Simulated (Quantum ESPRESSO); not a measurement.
# AlP: band edges against volume, part 2 of 3

How do the gap and the masses of AlP follow its volume? The cell was relaxed beforehand at this level; its volume lies 3.1 % over that of the starting entry.

Quantum ESPRESSO 7.5; DFT PBE, scalar-relativistic, plane waves, PseudoDojo norm-conserving pseudopotentials, table sr-pbe-0.4.1-standard.

So far, gap (eV): step 4 (band edges, V/V0 = 1) 1.63; step 6 (cell volume -2.0 %) 1.59; step 8 (cell volume +2.0 %) 1.66.

The database entry behind the starting cell differs from later determinations by our own check (0.1 to 0.3 % short, probably kX units), so it need not match the best structure at ambient conditions.

### Step 10. Band edges, V/V0 = 0.96

bands.in

```
&control
  verbosity = 'high'
   calculation = 'bands'
   prefix = 'x'
   outdir = './tmp'
   pseudo_dir = './pseudo'
/
&system
  nbnd = 12
   ibrav = 0
   nat = 2
   ntyp = 2
   ecutwfc = 44.0
   occupations = 'smearing'
   smearing = 'gaussian'
   degauss = 0.001
/
&electrons
  diago_full_acc = .true.
  diago_thr_init = 1.0d-9
   conv_thr = 1.0d-10
   mixing_beta = 0.7
   electron_maxstep = 100
/
ATOMIC_SPECIES
 Al     26.9815  Al.upf
 P      30.9738  P.upf
CELL_PARAMETERS angstrom
     0.000000000    2.716016470    2.716016470
     2.716016470    0.000000000    2.716016470
     2.716016470    2.716016470    0.000000000
ATOMIC_POSITIONS crystal
 Al     0.000000000   0.000000000   0.000000000
 P      0.750000000   0.750000000   0.750000000
K_POINTS crystal
 106
   0.000000000  0.500000000  0.500000000 1
   0.000000000  0.517290698  0.517290698 1
   0.017290698  0.500000000  0.517290698 1
   0.017290698  0.517290698  0.500000000 1
   0.012226370  0.512226370  0.524452739 1
  -0.012226370  0.512226370  0.500000000 1
   0.012226370  0.524452739  0.512226370 1
  -0.012226370  0.500000000  0.512226370 1
      [... 98 more points cut here ...]
```

Command:

```console
> OMP_NUM_THREADS=1 mpirun -n 4 pw.x -nk 4 -in bands.in > bands.out
```

The program printed:

```text
[banner, memory and clock lines left out]
Program PWSCF v.7.5

     Atomic positions and unit cell read from directory:
     ./tmp/x.save/

     Message from routine setup:
     using ibrav=0 with symmetry is DISCOURAGED, use correct ibrav instead

     G-vector sticks info

     bravais-lattice index     =            0
     lattice parameter (alat)  =       7.2585  a.u.
     unit-cell volume          =     270.4107 (a.u.)^3
     number of atoms/cell      =            2
     number of atomic types    =            2
     number of electrons       =         8.00
[...]
17.3501  17.3892  17.3892  17.9820

          k = 0.7071 0.0245-0.0000 (  1334 PWs)   bands (ev):

    -4.0243  -0.1752   3.0301   3.0329   6.7501   7.6716  16.2714  16.3527
    16.9846  17.2525  17.6589  18.1260

          k = 0.7071-0.0000 0.0245 (  1334 PWs)   bands (ev):

    -4.0243  -0.1752   3.0301   3.0329   6.7501   7.6716  16.2714  16.3527
    16.9846  17.2525  17.6589  18.1260

     [... levels at further points cut ...]
          k = 0.0106-0.0106-0.0106 (  1363 PWs)   bands (ev):

    -6.4151   5.1561   5.1778   5.1778   8.6129   9.7616   9.7647   9.7647
    14.0006  14.0006  15.5988  17.5005

     XML data file, pseudopotentials, collected wavefunctions
```

Elapsed: 13 s, on 4 MPI ranks of Intel Xeon at 2.50GHz (Skylake/Cascade Lake), shared host; peak memory 0.21 GiB.

Principal masses from central differences at 0.008 and 0.03 1/Å; none where several bands meet, where no mass tensor could be fitted or where the gap at the point is too small for a parabola; 0.04 and 0.08 1/Å away from Γ, extrapolated to zero step, since the plane-wave count jumps with k. Band extrema:

```tsv
band	point	k1	k2	k3	valleys in the zone	degeneracy	E - E_VBM (eV)	direct gap there (eV)	m1 (m_e)	m2 (m_e)	m3 (m_e)	DOS mass of one valley (m_e)	conductivity mass (m_e)	non-parabolicity (1/eV)
conduction	X	0	0.5	0.5	3	1	1.545	3.681	0.246	0.246	0.773	0.361	0.319	-
valence	Γ	0	0	0	1	3	0	3.415	-	-	-	-	-	-
```

The gap is 1.545 eV, -80 meV against the first member of the series.

### Step 11. Cell, V/V0 = 1.04

The cell differs from the one that the last finished run ended in (a 3.841 → 3.945 Å, b 3.841 → 3.945 Å, c 3.841 → 3.945 Å).

scf.in

```
&control
   calculation = 'scf'
   prefix = 'x'
   outdir = './tmp'
   pseudo_dir = './pseudo'
   tprnfor = .true.
   tstress = .true.
/
&system
   ibrav = 0
   nat = 2
   ntyp = 2
   ecutwfc = 44.0
   occupations = 'smearing'
   smearing = 'gaussian'
   degauss = 0.001
/
&electrons
   conv_thr = 1.0d-10
   mixing_beta = 0.7
   electron_maxstep = 100
/
ATOMIC_SPECIES
 Al     26.9815  Al.upf
 P      30.9738  P.upf
CELL_PARAMETERS angstrom
     0.000000000    2.789457622    2.789457622
     2.789457622    0.000000000    2.789457622
     2.789457622    2.789457622    0.000000000
ATOMIC_POSITIONS crystal
 Al     0.000000000   0.000000000   0.000000000
 P      0.750000000   0.750000000   0.750000000
K_POINTS automatic
 8 8 8 0 0 0
```

Command:

```console
> OMP_NUM_THREADS=1 mpirun -n 4 pw.x -nk 4 -in scf.in > scf.out
```

The program printed:

```text
[banner, memory and clock lines left out]
Program PWSCF v.7.5

     Message from routine setup:
     using ibrav=0 with symmetry is DISCOURAGED, use correct ibrav instead

     G-vector sticks info

     bravais-lattice index     =            0
     lattice parameter (alat)  =       7.4548  a.u.
     unit-cell volume          =     292.9449 (a.u.)^3
     number of atoms/cell      =            2
     number of atomic types    =            2
[...]
Total force =     0.000000     Total SCF correction =     0.000000

     Computing stress (Cartesian axis) and pressure

          total   stress  (Ry/bohr**3)                   (kbar)     P=      -29.77
  -0.00020236   0.00000000  -0.00000000          -29.77        0.00       -0.00
   0.00000000  -0.00020236  -0.00000000            0.00      -29.77       -0.00
  -0.00000000  -0.00000000  -0.00020236           -0.00       -0.00      -29.77

     XML data file, charge density, pseudopotentials, collected wavefunctions
[key lines of the parts left out:]
!    total energy              =     -18.57637518 Ry
the Fermi energy is     5.4778 ev
convergence has been achieved in   8 iterations
```

Run time: 5.7 s. Hardware: 4 MPI ranks; peak memory 0.21 GiB; 18 s of CPU time.

The pressure is -2.98 GPa.

The run ends at a pressure of -2.98 GPa.

### Step 12. Band edges, V/V0 = 1.04

bands.in

```
&control
  verbosity = 'high'
   calculation = 'bands'
   prefix = 'x'
   outdir = './tmp'
   pseudo_dir = './pseudo'
/
&system
  nbnd = 12
   ibrav = 0
   nat = 2
   ntyp = 2
   ecutwfc = 44.0
   occupations = 'smearing'
   smearing = 'gaussian'
   degauss = 0.001
/
&electrons
  diago_full_acc = .true.
  diago_thr_init = 1.0d-9
   conv_thr = 1.0d-10
   mixing_beta = 0.7
   electron_maxstep = 100
/
ATOMIC_SPECIES
 Al     26.9815  Al.upf
 P      30.9738  P.upf
CELL_PARAMETERS angstrom
     0.000000000    2.789457622    2.789457622
     2.789457622    0.000000000    2.789457622
     2.789457622    2.789457622    0.000000000
ATOMIC_POSITIONS crystal
 Al     0.000000000   0.000000000   0.000000000
 P      0.750000000   0.750000000   0.750000000
K_POINTS crystal
 106
   0.000000000  0.500000000  0.500000000 1
   0.000000000  0.517758239  0.517758239 1
   0.017758239  0.500000000  0.517758239 1
   0.017758239  0.517758239  0.500000000 1
   0.012556971  0.512556971  0.525113942 1
  -0.012556971  0.512556971  0.500000000 1
   0.012556971  0.525113942  0.512556971 1
  -0.012556971  0.500000000  0.512556971 1
      [... 98 more points cut here ...]
```

Command:

```console
> OMP_NUM_THREADS=1 mpirun -n 4 pw.x -nk 4 -in bands.in > bands.out
```

The program printed:

```text
[banner, memory and clock lines left out]
Program PWSCF v.7.5

     Atomic positions and unit cell read from directory:
     ./tmp/x.save/

     Message from routine setup:
     using ibrav=0 with symmetry is DISCOURAGED, use correct ibrav instead

     G-vector sticks info

     bravais-lattice index     =            0
     lattice parameter (alat)  =       7.4548  a.u.
     unit-cell volume          =     292.9449 (a.u.)^3
     number of atoms/cell      =            2
     number of atomic types    =            2
     number of electrons       =         8.00
[...]
15.7298  16.3032  16.3032  16.9449

          k = 0.7071 0.0251 0.0000 (  1428 PWs)   bands (ev):

    -4.5974  -0.6598   2.4446   2.4477   6.1510   6.9392  14.8603  14.9150
    15.6164  16.1852  16.3608  17.0769

          k = 0.7071 0.0000 0.0251 (  1428 PWs)   bands (ev):

    -4.5974  -0.6598   2.4446   2.4477   6.1510   6.9392  14.8603  14.9150
    15.6164  16.1852  16.3608  17.0769

     [... levels at further points cut ...]
          k = 0.0109-0.0109-0.0109 (  1459 PWs)   bands (ev):

    -6.7159   4.4050   4.4289   4.4289   7.1959   8.8997   8.9031   8.9031
    13.1564  13.1564  14.3030  16.4157

     XML data file, pseudopotentials, collected wavefunctions
```

Wall time 13 s (4 MPI ranks); peak memory 0.21 GiB; 50 s of CPU time.

Principal masses from central differences at 0.008 and 0.03 1/Å; none where several bands meet, where no mass tensor could be fitted or where the gap at the point is too small for a parabola; 0.04 and 0.08 1/Å away from Γ, extrapolated to zero step, since the plane-wave count jumps with k. Band extrema:

```tsv
band	point	k1	k2	k3	valleys in the zone	degeneracy	E - E_VBM (eV)	direct gap there (eV)	m1 (m_e)	m2 (m_e)	m3 (m_e)	DOS mass of one valley (m_e)	conductivity mass (m_e)	non-parabolicity (1/eV)
conduction	X	0	0.5	0.5	3	1	1.696	3.67	0.258	0.258	0.849	0.384	0.336	-
valence	Γ	0	0	0	1	3	0	2.745	-	-	-	-	-	-
```

The gap is 1.696 eV, +71 meV against the first member of the series.

### Step 13. Cell, V/V0 = 0.94

The cell differs from the one that the last finished run ended in (a 3.945 → 3.814 Å, b 3.945 → 3.814 Å, c 3.945 → 3.814 Å).

Edit scf.in of step 11 so:

```diff
@@ -26,5 +26,5 @@
 CELL_PARAMETERS angstrom
-     0.000000000    2.789457622    2.789457622
-     2.789457622    0.000000000    2.789457622
-     2.789457622    2.789457622    0.000000000
+     0.000000000    2.697022726    2.697022726
+     2.697022726    0.000000000    2.697022726
+     2.697022726    2.697022726    0.000000000
 ATOMIC_POSITIONS crystal
```

Command:

```console
> OMP_NUM_THREADS=1 mpirun -n 4 pw.x -nk 4 -in scf.in > scf.out
```

The program printed:

```text
[banner, memory and clock lines left out]
Program PWSCF v.7.5

     Message from routine setup:
     using ibrav=0 with symmetry is DISCOURAGED, use correct ibrav instead

     G-vector sticks info

     bravais-lattice index     =            0
     lattice parameter (alat)  =       7.2077  a.u.
     unit-cell volume          =     264.7771 (a.u.)^3
     number of atoms/cell      =            2
     number of atomic types    =            2
[...]
Total force =     0.000000     Total SCF correction =     0.000000

     Computing stress (Cartesian axis) and pressure

          total   stress  (Ry/bohr**3)                   (kbar)     P=       57.98
   0.00039411   0.00000000   0.00000000           57.98        0.00        0.00
   0.00000000   0.00039411  -0.00000000            0.00       57.98       -0.00
   0.00000000  -0.00000000   0.00039411            0.00       -0.00       57.98

     XML data file, charge density, pseudopotentials, collected wavefunctions
[key lines of the parts left out:]
!    total energy              =     -18.57438744 Ry
the Fermi energy is     6.6693 ev
convergence has been achieved in   8 iterations
```

It took 5 s on 4 MPI ranks; peak memory 0.21 GiB.

The pressure is 5.80 GPa.

The run ends at a pressure of 5.80 GPa.

### Step 14. Band edges, V/V0 = 0.94

bands.in

```
&control
  verbosity = 'high'
   calculation = 'bands'
   prefix = 'x'
   outdir = './tmp'
   pseudo_dir = './pseudo'
/
&system
  nbnd = 12
   ibrav = 0
   nat = 2
   ntyp = 2
   ecutwfc = 44.0
   occupations = 'smearing'
   smearing = 'gaussian'
   degauss = 0.001
/
&electrons
  diago_full_acc = .true.
  diago_thr_init = 1.0d-9
   conv_thr = 1.0d-10
   mixing_beta = 0.7
   electron_maxstep = 100
/
ATOMIC_SPECIES
 Al     26.9815  Al.upf
 P      30.9738  P.upf
CELL_PARAMETERS angstrom
     0.000000000    2.697022726    2.697022726
     2.697022726    0.000000000    2.697022726
     2.697022726    2.697022726    0.000000000
ATOMIC_POSITIONS crystal
 Al     0.000000000   0.000000000   0.000000000
 P      0.750000000   0.750000000   0.750000000
K_POINTS crystal
 106
   0.000000000  0.500000000  0.500000000 1
   0.000000000  0.517169780  0.517169780 1
   0.017169780  0.500000000  0.517169780 1
   0.017169780  0.517169780  0.500000000 1
   0.012140868  0.512140868  0.524281736 1
  -0.012140868  0.512140868  0.500000000 1
   0.012140868  0.524281736  0.512140868 1
  -0.012140868  0.500000000  0.512140868 1
      [... 98 more points cut here ...]
```

Command:

```console
> OMP_NUM_THREADS=1 mpirun -n 4 pw.x -nk 4 -in bands.in > bands.out
```

The program printed:

```text
[banner, memory and clock lines left out]
Program PWSCF v.7.5

     Atomic positions and unit cell read from directory:
     ./tmp/x.save/

     Message from routine setup:
     using ibrav=0 with symmetry is DISCOURAGED, use correct ibrav instead

     G-vector sticks info

     bravais-lattice index     =            0
     lattice parameter (alat)  =       7.2077  a.u.
     unit-cell volume          =     264.7771 (a.u.)^3
     number of atoms/cell      =            2
     number of atomic types    =            2
     number of electrons       =         8.00
[...]
17.6909  17.6909  17.7981  18.2653

          k = 0.7071 0.0243-0.0000 (  1298 PWs)   bands (ev):

    -3.8671  -0.0422   3.1921   3.1948   6.9133   7.8697  16.6522  16.7432
    17.3217  17.5471  18.0571  18.4134

          k = 0.7071 0.0000 0.0243 (  1298 PWs)   bands (ev):

    -3.8671  -0.0422   3.1921   3.1948   6.9133   7.8697  16.6522  16.7432
    17.3217  17.5471  18.0571  18.4134

     [... levels at further points cut ...]
          k = 0.0105-0.0105-0.0105 (  1309 PWs)   bands (ev):

    -6.3329   5.3631   5.3844   5.3844   8.9991   9.9970   9.9999   9.9999
    14.2312  14.2312  15.9557  17.7973

     XML data file, pseudopotentials, collected wavefunctions
```

Wall time 12 s (4 MPI ranks); peak memory 0.21 GiB; 45 s of CPU time.

Principal masses from central differences at 0.008 and 0.03 1/Å; none where several bands meet, where no mass tensor could be fitted or where the gap at the point is too small for a parabola; 0.04 and 0.08 1/Å away from Γ, extrapolated to zero step, since the plane-wave count jumps with k. Band extrema:

```tsv
band	point	k1	k2	k3	valleys in the zone	degeneracy	E - E_VBM (eV)	direct gap there (eV)	m1 (m_e)	m2 (m_e)	m3 (m_e)	DOS mass of one valley (m_e)	conductivity mass (m_e)	non-parabolicity (1/eV)
conduction	X	0	0.5	0.5	3	1	1.502	3.682	0.243	0.243	0.757	0.355	0.314	-
valence	Γ	0	0	0	1	3	0	3.595	-	-	-	-	-	-
```

The gap is 1.502 eV, -124 meV against the first member of the series.

### Step 15. Cell, V/V0 = 1.06

The cell differs from the one that the last finished run ended in (a 3.814 → 3.970 Å, b 3.814 → 3.970 Å, c 3.814 → 3.970 Å).

Edit scf.in of step 13 so:

```diff
@@ -26,5 +26,5 @@
 CELL_PARAMETERS angstrom
-     0.000000000    2.697022726    2.697022726
-     2.697022726    0.000000000    2.697022726
-     2.697022726    2.697022726    0.000000000
+     0.000000000    2.807225347    2.807225347
+     2.807225347    0.000000000    2.807225347
+     2.807225347    2.807225347    0.000000000
 ATOMIC_POSITIONS crystal
```

Command:

```console
> OMP_NUM_THREADS=1 mpirun -n 4 pw.x -nk 4 -in scf.in > scf.out
```

The program printed:

```text
[banner, memory and clock lines left out]
Program PWSCF v.7.5

     Message from routine setup:
     using ibrav=0 with symmetry is DISCOURAGED, use correct ibrav instead

     G-vector sticks info

     bravais-lattice index     =            0
     lattice parameter (alat)  =       7.5022  a.u.
     unit-cell volume          =     298.5784 (a.u.)^3
     number of atoms/cell      =            2
     number of atomic types    =            2
[...]
Total force =     0.000000     Total SCF correction =     0.000000

     Computing stress (Cartesian axis) and pressure

          total   stress  (Ry/bohr**3)                   (kbar)     P=      -42.50
  -0.00028889   0.00000000  -0.00000000          -42.50        0.00       -0.00
   0.00000000  -0.00028889  -0.00000000            0.00      -42.50       -0.00
  -0.00000000  -0.00000000  -0.00028889           -0.00       -0.00      -42.50

     XML data file, charge density, pseudopotentials, collected wavefunctions
[key lines of the parts left out:]
!    total energy              =     -18.57498807 Ry
the Fermi energy is     5.2621 ev
convergence has been achieved in   8 iterations
```

Elapsed: 5.4 s, on 4 MPI ranks; peak memory 0.21 GiB; 19 s of CPU time.

The pressure is -4.25 GPa.

The run ends at a pressure of -4.25 GPa.

### Step 16. Band edges, V/V0 = 1.06

bands.in

```
&control
  verbosity = 'high'
   calculation = 'bands'
   prefix = 'x'
   outdir = './tmp'
   pseudo_dir = './pseudo'
/
&system
  nbnd = 12
   ibrav = 0
   nat = 2
   ntyp = 2
   ecutwfc = 44.0
   occupations = 'smearing'
   smearing = 'gaussian'
   degauss = 0.001
/
&electrons
  diago_full_acc = .true.
  diago_thr_init = 1.0d-9
   conv_thr = 1.0d-10
   mixing_beta = 0.7
   electron_maxstep = 100
/
ATOMIC_SPECIES
 Al     26.9815  Al.upf
 P      30.9738  P.upf
CELL_PARAMETERS angstrom
     0.000000000    2.807225347    2.807225347
     2.807225347    0.000000000    2.807225347
     2.807225347    2.807225347    0.000000000
ATOMIC_POSITIONS crystal
 Al     0.000000000   0.000000000   0.000000000
 P      0.750000000   0.750000000   0.750000000
K_POINTS crystal
 106
   0.000000000  0.500000000  0.500000000 1
   0.000000000  0.517871352  0.517871352 1
   0.017871352  0.500000000  0.517871352 1
   0.017871352  0.517871352  0.500000000 1
   0.012636954  0.512636954  0.525273908 1
  -0.012636954  0.512636954  0.500000000 1
   0.012636954  0.525273908  0.512636954 1
  -0.012636954  0.500000000  0.512636954 1
      [... 98 more points cut here ...]
```

Command:

```console
> OMP_NUM_THREADS=1 mpirun -n 4 pw.x -nk 4 -in bands.in > bands.out
```

The program printed:

```text
[banner, memory and clock lines left out]
Program PWSCF v.7.5

     Atomic positions and unit cell read from directory:
     ./tmp/x.save/

     Message from routine setup:
     using ibrav=0 with symmetry is DISCOURAGED, use correct ibrav instead

     G-vector sticks info

     bravais-lattice index     =            0
     lattice parameter (alat)  =       7.5022  a.u.
     unit-cell volume          =     298.5784 (a.u.)^3
     number of atoms/cell      =            2
     number of atomic types    =            2
     number of electrons       =         8.00
[...]
15.3632  16.0571  16.0571  16.7070

          k = 0.7071 0.0253 0.0000 (  1474 PWs)   bands (ev):

    -4.7284  -0.7705   2.3121   2.3152   6.0131   6.7693  14.5341  14.5842
    15.2788  15.9419  16.0927  16.8368

          k = 0.7071 0.0000 0.0253 (  1474 PWs)   bands (ev):

    -4.7284  -0.7705   2.3121   2.3152   6.0131   6.7693  14.5341  14.5842
    15.2788  15.9419  16.0927  16.8368

     [... levels at further points cut ...]
          k = 0.0109-0.0109-0.0109 (  1459 PWs)   bands (ev):

    -6.7849   4.2343   4.2588   4.2588   6.8708   8.7019   8.7055   8.7055
    12.9627  12.9627  14.0087  16.1674

     XML data file, pseudopotentials, collected wavefunctions
```

It took 13 s on 4 MPI ranks; peak memory 0.21 GiB; 49 s of CPU time.

Principal masses from central differences at 0.008 and 0.03 1/Å; none where several bands meet, where no mass tensor could be fitted or where the gap at the point is too small for a parabola; 0.04 and 0.08 1/Å away from Γ, extrapolated to zero step, since the plane-wave count jumps with k. Band extrema:

```tsv
band	point	k1	k2	k3	valleys in the zone	degeneracy	E - E_VBM (eV)	direct gap there (eV)	m1 (m_e)	m2 (m_e)	m3 (m_e)	DOS mass of one valley (m_e)	conductivity mass (m_e)	non-parabolicity (1/eV)
conduction	X	0	0.5	0.5	3	1	1.729	3.665	0.261	0.261	0.872	0.39	0.34	-
valence	Γ	0	0	0	1	3	0	2.589	-	-	-	-	-	-
```

The gap is 1.729 eV, +104 meV against the first member of the series.

### Step 17. Cell, V/V0 = 0.91

The cell differs from the one that the last finished run ended in (a 3.970 → 3.773 Å, b 3.970 → 3.773 Å, c 3.970 → 3.773 Å).

Edit scf.in of step 15 so:

```diff
@@ -26,5 +26,5 @@
 CELL_PARAMETERS angstrom
-     0.000000000    2.807225347    2.807225347
-     2.807225347    0.000000000    2.807225347
-     2.807225347    2.807225347    0.000000000
+     0.000000000    2.668020234    2.668020234
+     2.668020234    0.000000000    2.668020234
+     2.668020234    2.668020234    0.000000000
 ATOMIC_POSITIONS crystal
```

Command:

```console
> OMP_NUM_THREADS=1 mpirun -n 4 pw.x -nk 4 -in scf.in > scf.out
```

The program printed:

```text
[banner, memory and clock lines left out]
Program PWSCF v.7.5

     Message from routine setup:
     using ibrav=0 with symmetry is DISCOURAGED, use correct ibrav instead

     G-vector sticks info

     bravais-lattice index     =            0
     lattice parameter (alat)  =       7.1302  a.u.
     unit-cell volume          =     256.3268 (a.u.)^3
     number of atoms/cell      =            2
     number of atomic types    =            2
[...]
Total force =     0.000000     Total SCF correction =     0.000000

     Computing stress (Cartesian axis) and pressure

          total   stress  (Ry/bohr**3)                   (kbar)     P=       94.39
   0.00064162  -0.00000000  -0.00000000           94.39       -0.00       -0.00
  -0.00000000   0.00064162  -0.00000000           -0.00       94.39       -0.00
  -0.00000000  -0.00000000   0.00064162           -0.00       -0.00       94.39

     XML data file, charge density, pseudopotentials, collected wavefunctions
[key lines of the parts left out:]
!    total energy              =     -18.57003620 Ry
the Fermi energy is     7.0667 ev
convergence has been achieved in   8 iterations
```

It took 4.9 s on 4 MPI ranks; peak memory 0.21 GiB; 18 s of CPU time.

The pressure is 9.44 GPa.

The run ends at a pressure of 9.44 GPa.

(Continued in part 3 of 3.)

[Launcher and loader lines and one remark on files are left out of these logs.]

[Logs are printed without paths, hosts, clocks, repeated set-up lines and the standing remarks that a program may print on its own settings, such as how far it seeks lower states.]

[Hosts, paths, dates, database ids (printed as entryN), source tags and the programs' standing remarks are cut or masked in the printed files.]
